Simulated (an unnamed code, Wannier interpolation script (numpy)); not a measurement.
## Strain and the Hall conductivities of MgCd

Aim: follow the Hall conductivities of MgCd as the cell is strained.

Program: the unnamed code. Level of theory: PBE, plane waves, spinors with spin–orbit coupling; Wannier interpolation. Results are calculated unless marked as measured.

### 1. Set-up

It takes space group Pm-3m (No. 221, cubic). Conventional cell: a = 3.473 Å, b = 3.473 Å, c = 3.473 Å, α = 90.00°, β = 90.00°, γ = 90.00°. Mg has 8 Cd at 3.01 Å nearest. Nearest to Cd lie 8 Mg at 3.01 Å. Farther neighbours are not listed.

Structure file:

```cif
data_structure
_symmetry_space_group_name_H-M 'Pm-3m'
_symmetry_Int_Tables_number 221
_cell_length_a 3.4731
_cell_length_b 3.4731
_cell_length_c 3.4731
_cell_angle_alpha 90.000
_cell_angle_beta 90.000
_cell_angle_gamma 90.000
_cell_volume 41.89
loop_
_atom_site_label
_atom_site_type_symbol
_atom_site_symmetry_multiplicity
_atom_site_Wyckoff_symbol
_atom_site_fract_x
_atom_site_fract_y
_atom_site_fract_z
_atom_site_occupancy
Mg1 Mg 1 b 0.50000 0.50000 0.50000 1
Cd1 Cd 1 a 0.00000 0.00000 0.00000 1
```

The cell is taken from the Materials Project. The cell comes from a database of computed structures and need not be a phase that has been made.

### 2. Self-consistent run, the unnamed code

A spin Hall current needs spin–orbit coupling here, so the states are spinors from the start. The run fixes the density and the energy scale for the windows of the Wannier step. A path through the zone is solved too, as a test for the model.

input.yaml reads:

```yaml
crystal:
  lattice:
    - [3.4730962, 0.0, 0.0]
    - [0.0, 3.4730962, 0.0]
    - [0.0, 0.0, 3.4730962]
  atoms:
    - { symbol: Mg, position: [0.5, 0.5, 0.5] }
    - { symbol: Cd, position: [0.0, 0.0, 0.0] }
kpoints:
  mp_grid: { grid: [6, 6, 6] }
  band_path:
    path:
      - [0.0, 0.0, 0.0]
      - [0.0, 0.5, 0.0]
      - [0.5, 0.5, 0.0]
      - [0.0, 0.0, 0.0]
      - [0.5, 0.5, 0.5]
      - [0.0, 0.5, 0.0]
    npoints: 15
scf:
  occupations: { method: fermi_dirac, width: 0.05 }
  n_extra_bands: 14
  max_iter: 120
hamiltonian:
  xc: pbe
magnetization:
  noncollinear: true
  spin_orbit: true
output:
  write_bands: true
  eigenvalues: true
checkpoint:
  write: ck
```

Run with:

```sh
> dft run input.yaml --threads 2 --pin off --max-ram 5120MiB --backend cpu --events-out ev --progress --plain --runs-dir out
```

Numbers of over 12 decimals in the logs are rounded to 6 here.

Output:

```text
scf.n_extra_bands = 14 over 30 filled bands (N_el = 30.0): the run solves 44 bands
Engine: dft, aarch64-unknown-linux-gnu
Pseudopotentials: kind: paw_fr
Pseudopotential: Mg, paw_fr, valence charge 10, recommended cutoff 420 eV (normal), Mg.paw#standard-fr
Pseudopotential: Cd, paw_fr, valence charge 20, recommended cutoff 420 eV (normal), Cd.paw#standard-fr
Functional definition: PBE
[...]
k-point 0: bands = [... 26 lower, 2.5901, 2.5901, 14.4494, 14.4494, 14.7661, 14.7661, 14.7661, 14.7661, ... 10 higher]
  k-point 1: bands = [... 26 lower, 2.9680, 2.9680, 11.8972, 11.8972, 14.9599, 14.9599, 15.1734, 15.1734, ... 10 higher]
  k-point 2: bands = [... 26 lower, 4.1383, 4.1383, 8.7253, 8.7253, 16.0704, 16.0704, 16.3062, 16.3062, ... 10 higher]
  k-point 19: bands = [... 26 lower, 11.4617, 11.4617, 11.8271, 11.8271, 11.8271, 11.8271, 12.3446, 12.3446, ... 10 higher]
[key lines of the parts left out:]
SCF converged after 7 iterations
Magnetization: |M| = 0.0000 μB,  M = (+0.0000, +0.0000, +0.0000) μB
Free energy (F): -10181.203222 eV
Fermi energy:    10.906963 eV
```

Elapsed: 10 s, on 2 threads of Arm Neoverse V1, shared host; peak memory 0.4 GiB.

Read from the output:

```
Fermi energy : 10.91 eV
```

The run, held to time reversal, converged; its Fermi energy lies at 10.91 eV on this program's zero.

### 3. Wannier functions

Hall sums need up to millions of k-points, far too many to solve directly. Wannier functions carry the Hamiltonian from a coarse mesh to any point. States in the frozen window are kept exactly on the mesh, and the wide outer window gives the s and p orbitals states to project on.

Trial orbitals: Mg 3s, Mg 3p, Cd 5s, Cd 5p and Cd 4d (26 spinor functions). The windows are counted from the Fermi energy of the run before: outer to 32.7 eV above it, frozen to 2.9 eV.

input.yaml, the sections that differ from step 2:

```yaml
kpoints:
  mp_grid: { grid: [6, 6, 6] }
checkpoint:
  read: ck
output:
  wannier:
    kmesh: [4, 4, 4]
    projections:
      - { species: Mg, l: s, shell: 3 }
      - { species: Mg, l: p, shell: 3 }
      - { species: Cd, l: s, shell: 5 }
      - { species: Cd, l: p, shell: 5 }
      - { species: Cd, l: d, shell: 4 }
    seedname: w
    disentanglement: { window: [1.24, 43.65], frozen_window: [1.24, 13.77] }
# crystal, scf, hamiltonian, magnetization: as in step 2
```

Output:

```text
Mg: the file doesn't list 3p, so it is added from the neutral free atom; the dataset's partial waves leave at most 1.8e-2 of an orbital's norm unspanned inside its sphere
Cd: the file doesn't list 5p, so it is added from the neutral free atom; the dataset's partial waves leave at most 1.4e-2 of an orbital's norm unspanned inside its sphere
[...]
Crystal: 2 atoms, lattice volume = 41.894 Å³
[...]
k-point 0: bands = [... 26 lower, 2.5901, 2.5901, 14.4494, 14.4494, 14.7661, 14.7661, 14.7661, 14.7661, ... 10 higher]
  k-point 1: bands = [... 26 lower, 2.9680, 2.9680, 11.8972, 11.8972, 14.9599, 14.9599, 15.1734, 15.1734, ... 10 higher]
  k-point 2: bands = [... 26 lower, 4.1382, 4.1382, 8.7253, 8.7253, 16.0704, 16.0704, 16.3062, 16.3062, ... 10 higher]
  k-point 19: bands = [... 26 lower, 11.4617, 11.4617, 11.8271, 11.8271, 11.8271, 11.8271, 12.3446, 12.3446, ... 10 higher]
[key lines of the parts left out:]
SCF converged after 2 iterations
Magnetization: |M| = 0.0000 μB,  M = (+0.0000, +0.0000, +0.0000) μB
Free energy (F): -10181.203222 eV
Fermi energy:    10.906959 eV
```

The job ended after 18 s (2 threads; peak memory 0.53 GiB; 34 s of CPU time).

The run warns that some states missed the solver's threshold; the test on the path below shows whether that reached the model.

The run wrote the overlaps, projections and energies for the next step.

### 4. Interpolation on dense meshes

The spin Berry curvature peaks sharply where spin–orbit coupling splits states near the Fermi energy, so the sum is repeated on finer meshes, and a temperature smooths the occupation step.

A script picks the subspace from the projections, lowers the spread by a short descent, and takes spin and orbital operators from the orthonormalised projections. Pairs of states closer than 0.02 eV are damped in the spin and orbital sums (the key broadening serves the optics alone). Meshes are rounded to multiples of the Wannier mesh, and the results are averaged over the point group, which imposes its zeros and equalities. The tops of the windows are set anew from the energies on the Wannier mesh. 

berry.in reads:

```
seed = w
model = projections
fermi_energy = 10.90696
temperature = 300
threads = 2
electrons = 14
meshes = 28 28 28  60 60 60  92 92 92
reduce_mesh = true
outer_window = 1.24 41.15
frozen_window = 1.24 13.91
subspace_iterations = 15
spread_steps = 150
start = atomic
broadening = 0.05
bands_file = bands.tsv
path = 0 0 0  0 0.5 0  0.5 0.5 0  0 0 0  0.5 0.5 0.5  0 0.5 0
check_window = 1.5
```

Run with:

```sh
> python berry.py berry.in
```

Output:

```text
Wannier interpolation of Berry-phase quantities

 bands 88, functions 26, k-points 64 (4 4 4), neighbours 6
 states in the outer window: 52 to 70; frozen: 12 to 24
 subspace: Omega_I = 24.0807 A^2 after 15 iterations; least singular value of the projections 1.45e-01; spread descent 26 steps; share on the trial orbitals 0.9883
 total spread 38.9029 A^2
   n      centre (A)                     spread (A^2)
   1    1.7365    1.7365    1.7365     2.0099
   2    1.7365    1.7365    1.7365     2.0099
   3    1.7365    1.7365    1.7365     1.9576
   4    1.7365    1.7365    1.7365     1.9576
   5    1.7365    1.7365    1.7365     1.9576
   6    1.7365    1.7365    1.7365     1.9576
[...]
sums are averaged over 96 operations of the point group (48 with time reversal)
 Fermi level of the model for 14 electrons at 300 K: 10.8213 eV (-86 meV from the typed one)

 bands on the path within 1.5 eV of the Fermi level: miss against the run's own, r.m.s. 159.2 meV, largest 395 meV (272 levels)
 model ready after 6 s

 anomalous Hall conductivity at the Fermi level (S/cm)
   mesh            T = 0: yz          zx          xy    |  T: yz          zx          xy       seconds   points summed
   28   28   28          0.0         0.0         0.0  |         0.0         0.0         0.0      13.5     21952
   60   60   60          0.0         0.0         0.0  |         0.0         0.0         0.0       4.8      7680
   92   92   92          0.0         0.0         0.0  |         0.0         0.0         0.0      14.3     23296
 mesh 28 28 28: spin Hall z:xy x:yz y:zx      -1.9      -1.9      -1.9; orbital    -448.6    -448.6    -448.6; Nernst   0.000   0.000   0.000
 mesh 60 60 60: spin Hall z:xy x:yz y:zx       7.3       7.3       7.3; orbital    -469.8    -469.8    -469.8; Nernst   0.000   0.000   0.000
 mesh 92 92 92: spin Hall z:xy x:yz y:zx       5.1       5.1       5.1; orbital    -472.1    -472.1    -472.1; Nernst   0.000   0.000   0.000
 largest part removed by the averaging on the shifted mesh 28 28 28 (noise of model and mesh): ahc 0, shc 7, ohc 32

 at the Fermi level, T = 300 K: states below 14.000, density of states 0.648 /eV a cell
[...]
plasma energies xx yy zz (eV):    8.707    8.707    8.707
[...]
spin Hall conductivity ((hbar/e) S/cm); rows current, columns field
   x         0.0        0.0        0.0
             0.0        0.0        5.1
             0.0       -5.1        0.0
   y         0.0        0.0       -5.1
             0.0        0.0        0.0
             5.1        0.0        0.0
   z         0.0        5.1        0.0
            -5.1        0.0        0.0
             0.0        0.0        0.0
 orbital (atom-centred) Hall conductivity ((hbar/e) S/cm); rows current, columns field
   x         0.0        0.0        0.0
             0.0        0.0     -472.1
             0.0      472.1        0.0
   y         0.0        0.0      472.1
             0.0        0.0        0.0
          -472.1        0.0        0.0
   z         0.0     -472.1        0.0
           472.1        0.0        0.0
             0.0        0.0        0.0
[...]
done after 39 s
```

Elapsed: 39 s, on 2 threads; peak memory 0.28 GiB; 74 s of CPU time.

The model misses the run's bands near the Fermi energy by more than 50 meV r.m.s. or 400 meV, so its sums are not taken as properties.

This step gave:

```yaml
least_singular_value_of_the_projections: 0.1446
miss_along_the_path_near_the_fermi_energy_r_m_s: 0.1592 eV
miss_along_the_path_near_the_fermi_energy_largest: 0.3953 eV
```

### 5. Self-consistent run, the unnamed code

The cell is changed (volume strain +0.060, counted from the unstrained cell), and the chain is run anew.

The cell differs from the one that the last finished run ended in (a 3.473 → 3.541 Å, b 3.473 → 3.541 Å, c 3.473 → 3.541 Å).

input.yaml, the sections that differ from step 3:

```yaml
crystal:
  lattice:
    - [3.54121342, 0.0, 0.0]
    - [0.0, 3.54121342, 0.0]
    - [0.0, 0.0, 3.54121342]
  atoms:
    - { symbol: Mg, position: [0.5, 0.5, 0.5] }
    - { symbol: Cd, position: [0.0, 0.0, 0.0] }
kpoints:
  mp_grid: { grid: [6, 6, 6] }
  band_path:
    path:
      - [0.0, 0.0, 0.0]
      - [0.0, 0.5, 0.0]
      - [0.5, 0.5, 0.0]
      - [0.0, 0.0, 0.0]
      - [0.5, 0.5, 0.5]
      - [0.0, 0.5, 0.0]
    npoints: 15
output:
  write_bands: true
  eigenvalues: true
checkpoint:
  write: ck
# scf, hamiltonian, magnetization: as in step 3
```

Run with:

```sh
> dft run input.yaml --threads 2 --pin off --max-ram 5120MiB --backend cpu --events-out ev --progress --plain --runs-dir out
```

Output:

```text
[...]
Crystal: 2 atoms, lattice volume = 44.407 Å³
Basis set: ecut = 420 eV, 895 PW (Γ)
Bands: 44, of which v1, the nominal top of the filled ones, is band 30 counted from 1 (29 counted from 0)
Symmetry: 48 space group operations + 48 with time reversal
[...]
k-points: 20 of 216
Projection manifold: j_resolved (fully-relativistic pseudo-atomic orbitals)
[...]
k-point 0: bands = [... 26 lower, 2.1313, 2.1313, 13.5320, 13.5320, 13.8335, 13.8335, 13.8335, 13.8335, ... 10 higher]
  k-point 1: bands = [... 26 lower, 2.4909, 2.4909, 11.0530, 11.0530, 14.0191, 14.0191, 14.2225, 14.2225, ... 10 higher]
  k-point 2: bands = [... 26 lower, 3.6009, 3.6009, 7.9972, 7.9972, 15.0875, 15.0875, 15.3126, 15.3126, ... 10 higher]
  k-point 19: bands = [... 26 lower, 10.7336, 10.7336, 11.0811, 11.0811, 11.0811, 11.0811, 11.2751, 11.2751, ... 10 higher]
[key lines of the parts left out:]
SCF converged after 7 iterations
Magnetization: |M| = 0.0000 μB,  M = (+0.0000, +0.0000, +0.0000) μB
Free energy (F): -10181.204610 eV
Fermi energy:    10.035682 eV
```

Wall time 11 s (2 threads); peak memory 0.41 GiB.

Numbers from this step:

| Quantity | Value |
| --- | --- |
| Fermi energy | 10.04 eV |

The run, held to time reversal, converged; its Fermi energy lies at 10.04 eV on this program's zero.

### 6. Overlaps and projections

The Wannier step is made anew for this run.

Trial orbitals: Mg 3s, Mg 3p, Cd 5s, Cd 5p and Cd 4d (26 spinor functions). The windows are counted from the Fermi energy of the run before: outer to 31.5 eV above it, frozen to 2.6 eV.

input.yaml, the sections that differ from step 5:

```yaml
kpoints:
  mp_grid: { grid: [6, 6, 6] }
checkpoint:
  read: ck
output:
  wannier:
    kmesh: [4, 4, 4]
    projections:
      - { species: Mg, l: s, shell: 3 }
      - { species: Mg, l: p, shell: 3 }
      - { species: Cd, l: s, shell: 5 }
      - { species: Cd, l: p, shell: 5 }
      - { species: Cd, l: d, shell: 4 }
    seedname: w
    disentanglement: { window: [0.59, 41.53], frozen_window: [0.59, 12.67] }
# crystal, scf, hamiltonian, magnetization: as in step 5
```

Output:

```text
[...]
Crystal: 2 atoms, lattice volume = 44.407 Å³
Basis set: ecut = 420 eV, 895 PW (Γ)
Bands: 44, of which v1, the nominal top of the filled ones, is band 30 counted from 1 (29 counted from 0)
Symmetry: 48 space group operations + 48 with time reversal
[...]
k-points: 20 of 216
Projection manifold: j_resolved (fully-relativistic pseudo-atomic orbitals)
[...]
k-point 0: bands = [... 26 lower, 2.1313, 2.1313, 13.5320, 13.5320, 13.8335, 13.8335, 13.8335, 13.8335, ... 10 higher]
  k-point 1: bands = [... 26 lower, 2.4909, 2.4909, 11.0530, 11.0530, 14.0191, 14.0191, 14.2225, 14.2225, ... 10 higher]
  k-point 2: bands = [... 26 lower, 3.6009, 3.6009, 7.9972, 7.9972, 15.0875, 15.0875, 15.3126, 15.3126, ... 10 higher]
  k-point 19: bands = [... 26 lower, 10.7336, 10.7336, 11.0811, 11.0811, 11.0811, 11.0811, 11.2751, 11.2751, ... 10 higher]
[key lines of the parts left out:]
SCF converged after 2 iterations
Magnetization: |M| = 0.0000 μB,  M = (+0.0000, +0.0000, +0.0000) μB
Free energy (F): -10181.204610 eV
Fermi energy:    10.035681 eV
```

Elapsed: 19 s, on 2 threads; peak memory 0.54 GiB; 36 s of CPU time.

The run warns that some states missed the solver's threshold; the test on the path below shows whether that reached the model.

The run wrote the overlaps, projections and energies for the next step.

### 7. Sums over the zone

The script again builds its own model from the overlaps and sums it.

berry.in reads:

```
seed = w
model = projections
fermi_energy = 10.03568
temperature = 300
threads = 2
electrons = 14
meshes = 28 28 28  60 60 60  88 88 88
reduce_mesh = true
outer_window = 0.59 39.31
frozen_window = 0.59 12.92
subspace_iterations = 15
spread_steps = 150
start = atomic
l_leaves_out = 2 4  # p shells of the metals
broadening = 0.1
bands_file = bands.tsv
path = 0 0 0  0 0.5 0  0.5 0.5 0  0 0 0  0.5 0.5 0.5  0 0.5 0
check_window = 1.5
```

Run with:

```sh
> python berry.py berry.in
```

Output:

```text
Wannier interpolation of Berry-phase quantities

 bands 88, functions 26, k-points 64 (4 4 4), neighbours 6
 states in the outer window: 52 to 70; frozen: 12 to 24
 subspace: Omega_I = 24.5983 A^2 after 15 iterations; least singular value of the projections 1.59e-01; spread descent 26 steps; share on the trial orbitals 0.9884
 total spread 39.7255 A^2
   n      centre (A)                     spread (A^2)
   1    1.7706    1.7706    1.7706     2.0522
   2    1.7706    1.7706    1.7706     2.0522
   3    1.7706    1.7706    1.7706     2.0093
   4    1.7706    1.7706    1.7706     2.0093
   5    1.7706    1.7706    1.7706     2.0093
   6    1.7706    1.7706    1.7706     2.0093
[...]
sums are averaged over 96 operations of the point group (48 with time reversal)
 Fermi level of the model for 14 electrons at 300 K: 10.0152 eV (-21 meV from the typed one)

 bands on the path within 1.5 eV of the Fermi level: miss against the run's own, r.m.s. 147.8 meV, largest 352 meV (294 levels)
 model ready after 6 s

 anomalous Hall conductivity at the Fermi level (S/cm)
   mesh            T = 0: yz          zx          xy    |  T: yz          zx          xy       seconds   points summed
   28   28   28          0.0         0.0         0.0  |         0.0         0.0         0.0      13.8     21952
   60   60   60          0.0         0.0         0.0  |         0.0         0.0         0.0       4.9      7680
   88   88   88          0.0         0.0         0.0  |         0.0         0.0         0.0      14.5     23296
 mesh 28 28 28: spin Hall z:xy x:yz y:zx      10.0      10.0      10.0; orbital      64.5      64.5      64.5; Nernst   0.000   0.000   0.000
 mesh 60 60 60: spin Hall z:xy x:yz y:zx      18.2      18.2      18.2; orbital      66.4      66.4      66.4; Nernst   0.000   0.000   0.000
 mesh 88 88 88: spin Hall z:xy x:yz y:zx      15.3      15.3      15.3; orbital      66.3      66.3      66.3; Nernst   0.000   0.000   0.000
 largest part removed by the averaging on the shifted mesh 28 28 28 (noise of model and mesh): ahc 0, shc 10, ohc 3

 at the Fermi level, T = 300 K: states below 14.000, density of states 0.683 /eV a cell
[...]
plasma energies xx yy zz (eV):    8.785    8.785    8.785
[...]
spin Hall conductivity ((hbar/e) S/cm); rows current, columns field
   x         0.0        0.0        0.0
             0.0        0.0       15.3
             0.0      -15.3        0.0
   y         0.0        0.0      -15.3
             0.0        0.0        0.0
            15.3        0.0        0.0
   z         0.0       15.3        0.0
           -15.3        0.0        0.0
             0.0        0.0        0.0
 orbital (atom-centred) Hall conductivity ((hbar/e) S/cm); rows current, columns field
   x         0.0        0.0        0.0
             0.0        0.0       66.3
             0.0      -66.3        0.0
   y         0.0        0.0      -66.3
             0.0        0.0        0.0
            66.3        0.0        0.0
   z         0.0       66.3        0.0
           -66.3        0.0        0.0
             0.0        0.0        0.0
[...]
done after 40 s
```

Elapsed: 40 s, on 2 threads; peak memory 0.28 GiB; 75 s of CPU time.

The model misses the run's bands near the Fermi energy by more than 50 meV r.m.s. or 400 meV, so its sums are not taken as properties.

This step gave:

| Item | Value |
| --- | --- |
| least singular value of the projections | 0.1587 |
| miss along the path near the Fermi energy, r.m.s. | 0.1478 eV |
| miss along the path near the Fermi energy, largest | 0.3521 eV |

### 8. SCF on spinors, the unnamed code

The cell is changed (axial strain +0.040, counted from the unstrained cell), and the chain is run anew.

The cell differs from the one that the last finished run ended in (a 3.541 → 3.406 Å, b 3.541 → 3.406 Å, c 3.541 → 3.612 Å).

input.yaml, the sections that differ from step 6:

```yaml
crystal:
  lattice:
    - [3.40565102, 0.0, 0.0]
    - [0.0, 3.40565102, 0.0]
    - [0.0, 0.0, 3.61202005]
  atoms:
    - { symbol: Mg, position: [0.5, 0.5, 0.5] }
    - { symbol: Cd, position: [0.0, 0.0, 0.0] }
kpoints:
  mp_grid: { grid: [6, 6, 6] }
  band_path:
    path:
      - [0.0, 0.0, 0.0]
      - [0.0, 0.5, 0.0]
      - [0.5, 0.5, 0.0]
      - [0.0, 0.0, 0.0]
      - [0.0, 0.0, 0.5]
      - [0.0, 0.5, 0.5]
    npoints: 15
output:
  write_bands: true
  eigenvalues: true
checkpoint:
  write: ck
# scf, hamiltonian, magnetization: as in step 6
```

Run with:

```sh
> dft run input.yaml --threads 2 --pin off --max-ram 5120MiB --backend cpu --events-out ev --progress --plain --runs-dir out
```

Output:

```text
[...]
Crystal: 2 atoms, lattice volume = 41.894 Å³
Basis set: ecut = 420 eV, 809 PW (Γ)
Bands: 44, of which v1, the nominal top of the filled ones, is band 30 counted from 1 (29 counted from 0)
Symmetry: 16 space group operations + 16 with time reversal
[...]
k-points: 40 of 216
Projection manifold: j_resolved (fully-relativistic pseudo-atomic orbitals)
[...]
k-point 0: bands = [... 26 lower, 2.5898, 2.5898, 13.7054, 13.7054, 15.0723, 15.0723, 15.2689, 15.2689, ... 10 higher]
  k-point 1: bands = [... 26 lower, 2.9399, 2.9399, 11.2105, 11.2105, 15.4246, 15.4246, 15.6419, 15.6419, ... 10 higher]
  k-point 2: bands = [... 26 lower, 4.0156, 4.0156, 8.2686, 8.2686, 16.4458, 16.4458, 16.6861, 16.6861, ... 10 higher]
  k-point 39: bands = [... 26 lower, 11.4644, 11.4644, 11.8005, 11.8005, 11.8887, 11.8887, 12.3749, 12.3749, ... 10 higher]
[key lines of the parts left out:]
SCF converged after 7 iterations
Magnetization: |M| = 0.0000 μB,  M = (+0.0000, +0.0000, +0.0000) μB
Free energy (F): -10181.193978 eV
Fermi energy:    10.928277 eV
```

Elapsed: 13 s, on 2 threads; peak memory 0.42 GiB.

Read from the output:

- Fermi energy: 10.93 eV

The run, held to time reversal, converged; its Fermi energy lies at 10.93 eV on this program's zero.

(Part 1 of 2 ends here.)

[Logs and program files are shortened in this print: banners, set-up blocks, solver, clock and traceback lines can be left out without a mark of their own.]

[Logs are printed without paths, hosts, clocks, repeated set-up lines and the standing remarks that a program may print on its own settings, such as how far it seeks lower states.]

[Hosts, paths, dates, database ids (printed as entryN), source tags and the programs' standing remarks are cut or masked in the printed files.]

[Where a cell is said to come from a database of computed structures, the database is the Materials Project.]

[Lattice constants of own cells that a recipe calls measured were typed without a cited source.]
